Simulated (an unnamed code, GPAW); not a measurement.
# Energy-loss spectra of BeI2 (model structure) at finite momentum

What would EELS show for BeI2 (model structure) at finite q? The cell was made here by substitution or stacking, whether or not such a phase is known. The cell is first relaxed with the unnamed code.

Program: GPAW 26.7.0. Level of theory: DFT, PBE, plane-wave PAW (GPAW data sets), scalar-relativistic, RPA, finite momentum transfer. Results are calculated unless marked as measured.

This is a report of a sequence of runs, with most program output left out.

## 1. Set-up

The cell holds 3 atoms: 2 I and 1 Be. Cell: a = 3.740 Å, b = 3.740 Å, c = 30.015 Å, α = 90.0°, β = 90.0°, γ = 120.0°. All Mg replaced by Be in a single layer of MgI2. Vacuum lies along c. The height across the vacuum is the one that the program set for its solve, not the one typed.

## 2. Relaxation

The structure was built or cut out here, so it is relaxed before any spectrum is computed.

This step: DFT, PBE, plane-wave PAW, default files, scalar-relativistic, relaxation (unnamed code).

File input.yaml:

```yaml
crystal:
  lattice:
    - [3.7398329389, 0.0, 0.0]
    - [-1.8699164694, 3.238790331, 0.0]
    - [0.0, 0.0, 19.44]
  atoms:
    - { symbol: I, position: [0.0, 0.0, 0.57992526] }
    - { symbol: I, position: [0.6666666667, 0.3333333333, 0.42007474] }
    - { symbol: Be, position: [0.3333333333, 0.6666666667, 0.5] }
  periodic: [true, true, false]
kpoints:
  mp_grid: { grid: [7, 7, 1] }
scf:
  occupations: { method: fermi_dirac, width: 0.05 }
hamiltonian:
  xc: pbe
output:
  forces: true
  stress: true
relax:
  f_tol: 0.02
  max_steps: 50
  cell: {}
```

Launch:

```
> dft run input.yaml --threads 1 --pin off --max-ram 4096MiB --backend cpu --events-out ev --progress --plain --runs-dir out
```

Run time: 15 s. Hardware: 1 thread of AMD EPYC 9R45, shared host; peak memory 0.57 GiB.

With the open boundary the program solves in a cell lengthened to 30.0 Å along the normal; volumes below are of that cell.

Step by step:

```csv
step,energy less that of the first step (eV),largest force component (eV/Å),volume (Å³)
1,0.0000,0.1827,363.56
2,0.1533,1.4025,386.58
3,-0.0372,0.1396,374.43
4,-0.0486,0.0394,381.11
5,-0.0503,0.0013,385.05
6*,-0.0508,0.0013,385.05
```

Relaxation steps marked * repeat the geometry before them on a plane-wave basis chosen anew for their cell, so energy and pressure can jump there. Relaxation step 2 was tried and not accepted.

The run keeps the 12 symmetry operations that it works with, so distortions that break them were not tested.

```csv
cell as run,before,after,change
a (Å),3.740,3.849,+2.9 %
b (Å),3.740,3.849,+2.9 %
```

The atoms that moved most (Å, along periodic axes as changes of fractional coordinates times the final cell, across vacuum about the mean position):

```csv
atom,dx,dy,dz,length
I1,0.000,0.000,-0.041,0.041
I2,0.000,0.000,0.041,0.041
```

Final coordinates:

```
I Be
1.0
     3.84881    0.00000    0.00000
    -1.92441    3.33317    0.00000
     0.00000    0.00000   30.01499
I Be
2 1
Cartesian
  0.0000 0.0000 11.2332
  1.9244 1.1111 8.2068
  0.0000 2.2221 9.7200
```

The relaxation ends with a largest force component of 0.0013 eV/Å.

## 3. Ground state

The self-consistent density comes first; it also tells whether there is a gap, which decides the occupations and the need for a Drude term.

This step: DFT, PBE, plane-wave PAW (GPAW data sets), scalar-relativistic, ground state (GPAW 26.7.0).

The cell differs from the one that the last finished run ended in (c 30.015 → 19.440 Å).

File gs.py:

```python
from ase import Atoms
from ase.dft.bandgap import bandgap
from gpaw import GPAW, PW, FermiDirac

atoms = Atoms(['I', 'I', 'Be'],
              cell=[[3.848810172326, -0.000000000029, 0.000000000000],
                    [-1.924405086138, 3.333167383592, 0.000000000000],
                    [0.000000000000, 0.000000000000, 19.440000000000]],
              scaled_positions=[[0.000000000000, 0.000000000000, 0.577837010400],
                                [0.666666666667, 0.333333333333, 0.422162989600],
                                [0.333333333333, 0.666666666667, 0.500000000000]],
              pbc=[True, True, False])
atoms.calc = GPAW(mode=PW(450), xc='PBE', kpts={'size': (7, 7, 1), 'gamma': True},
                  occupations=FermiDirac(0.05), maxiter=150, txt='gs.txt')
print('energy (eV)', atoms.get_potential_energy())
print('Fermi level (eV)', atoms.calc.get_fermi_level())
print('valence electrons', atoms.calc.get_number_of_electrons())
print('gap (eV)', bandgap(atoms.calc, output=None)[0])
print('direct gap (eV)', bandgap(atoms.calc, direct=True, output=None)[0])
atoms.calc.write('gs.gpw')
```

Launch:

```
> OMP_NUM_THREADS=1 python gs.py
```

Numbers from this step:

- energy: -7.587 eV
- Fermi energy: -1.133 eV
- gap on the k-mesh: 2.610 eV
- direct gap on the mesh: 3.047 eV
- electrons: 16

There is a gap, 2.61 eV on this mesh (points off the mesh can give less).

## 4. Bands for the response

At the fixed density, many empty bands are solved on the mesh of the response, since the spectrum sums over them.

This step: DFT, PBE, plane-wave PAW (GPAW data sets), scalar-relativistic, bands at fixed density (GPAW 26.7.0).

File nscf.py:

```python
from ase.dft.bandgap import bandgap
from gpaw import GPAW, FermiDirac

calc = GPAW('gs.gpw').fixed_density(kpts={'size': (16, 16, 1), 'gamma': True}, nbands=54, convergence={'bands': 48},
                                    occupations=FermiDirac(0.001), txt='nscf.txt')
print('gap (eV)', bandgap(calc, output=None)[0])
print('direct gap (eV)', bandgap(calc, direct=True, output=None)[0])
print('top band over the Fermi level (eV)', min(calc.get_eigenvalues(kpt=k)[47] for k in range(len(calc.get_ibz_k_points()))) - calc.get_fermi_level())
calc.write('full.gpw', mode='all')
```

Launch:

```
> OMP_NUM_THREADS=1 python nscf.py
```

This step gave:

```
gap on the k-mesh      : 2.527 eV
direct gap on the mesh : 3.002 eV
```

## 5. Loss at finite momentum

At finite momentum transfer the loss function −Im 1/ε shows plasmons and single-particle transitions.

This step: DFT, PBE, plane-wave PAW (GPAW data sets), scalar-relativistic, RPA, finite momentum transfer (GPAW 26.7.0).

File eels.py:

```python
import numpy as np
from gpaw.response.df import DielectricFunction

df = DielectricFunction('full.gpw', frequencies={'type': 'nonlinear', 'domega0': 0.03, 'omega2': 8},
                        ecut=80,
                        eta=0.1,
                        nbands=48,
                        truncation='2D',
                        txt='df.txt')
for i, q_c in enumerate([[0.0000000000, 0.1250000000, 0.0000000000], [0.0000000000, 0.2500000000, 0.0000000000], [0.0000000000, 0.5000000000, 0.0000000000]]):
    df.get_eels_spectrum(xc='RPA', q_c=np.array(q_c), filename=f'eels_{i}.csv')
```

Launch:

```
> OMP_NUM_THREADS=1 python eels.py
```

Numbers from this step:

- centre of weight of the strongest loss peak in the window: 13.17 eV

The loss function −Im 1/ε(q,E) has structure finer than the step of the table below, so its rows give means over 0.5 eV, whole bins alone (the curve runs from 0 to 17.2 eV). Peaks (eV: height): q = 0.24 Å⁻¹ 13.95: 0.998; q = 0.47 Å⁻¹ 8.45: 0.310, 16.13: 0.610; q = 0.94 Å⁻¹ 14.77: 0.241, 16.54: 0.278.

The momentum lies along (0.00, 1.00, 0.00); shown as far as the bands summed reach, 17 eV; for a sheet the height is as the program scales it. Loss function −Im 1/ε(q,E) against energy loss; means over each step:

```csv
energy loss (eV),q = 0.24 Å⁻¹,q = 0.47 Å⁻¹,q = 0.94 Å⁻¹
0.5,4.5e-4,2.5e-4,1.5e-4
1.0,9.2e-4,5.1e-4,3.0e-4
1.5,0.00146,8.0e-4,4.8e-4
2.0,0.00211,0.00115,7.1e-4
2.5,0.00303,0.00165,0.00119
3.0,0.00558,0.00289,0.00289
3.5,0.0161,0.00837,0.00715
4.0,0.0289,0.0191,0.0130
4.5,0.0466,0.0289,0.0173
5.0,0.0665,0.0286,0.0214
5.5,0.0948,0.0318,0.0273
6.0,0.152,0.0532,0.0410
6.5,0.211,0.0821,0.0595
7.0,0.267,0.127,0.0828
7.5,0.335,0.203,0.105
8.0,0.490,0.274,0.119
8.5,0.541,0.293,0.113
9.0,0.514,0.237,0.0980
9.5,0.523,0.230,0.107
10.0,0.558,0.213,0.119
10.5,0.570,0.236,0.127
11.0,0.680,0.306,0.138
11.5,0.699,0.338,0.151
12.0,0.724,0.343,0.169
12.5,0.791,0.380,0.166
13.0,0.838,0.399,0.165
13.5,0.874,0.461,0.171
14.0,0.944,0.531,0.201
14.5,0.803,0.540,0.222
15.0,0.707,0.588,0.225
15.5,0.592,0.548,0.205
16.0,0.626,0.582,0.235
16.5,0.552,0.585,0.269
```

## 6. Results

| Property | Result |
| --- | --- |
| centre of weight of the strongest loss peak in the window (loss at finite momentum, q = 0.24 per Å) | 13.2 eV |

**Reading.** At q = 0.24 Å⁻¹ the loss function has distinct maxima near 9.9 eV, 11.1 eV, 14.0 eV and 16.0 eV. Heights and fine structure depend on the k-mesh and the broadening typed. Spin-orbit coupling is left out although heavy atoms are present. The window ends at 17 eV, and stronger loss can lie above it. Excitons are missing, and the PBE gap shifts the onset of loss.

[Machine, clock and banner lines and Python warnings are left out of the logs.]

[Logs are printed without paths, hosts, clocks, repeated set-up lines and the standing remarks that a program may print on its own settings, such as how far it seeks lower states.]

[Hosts, paths, dates, database ids (printed as entryN), source tags and the programs' standing remarks are cut or masked in the printed files.]
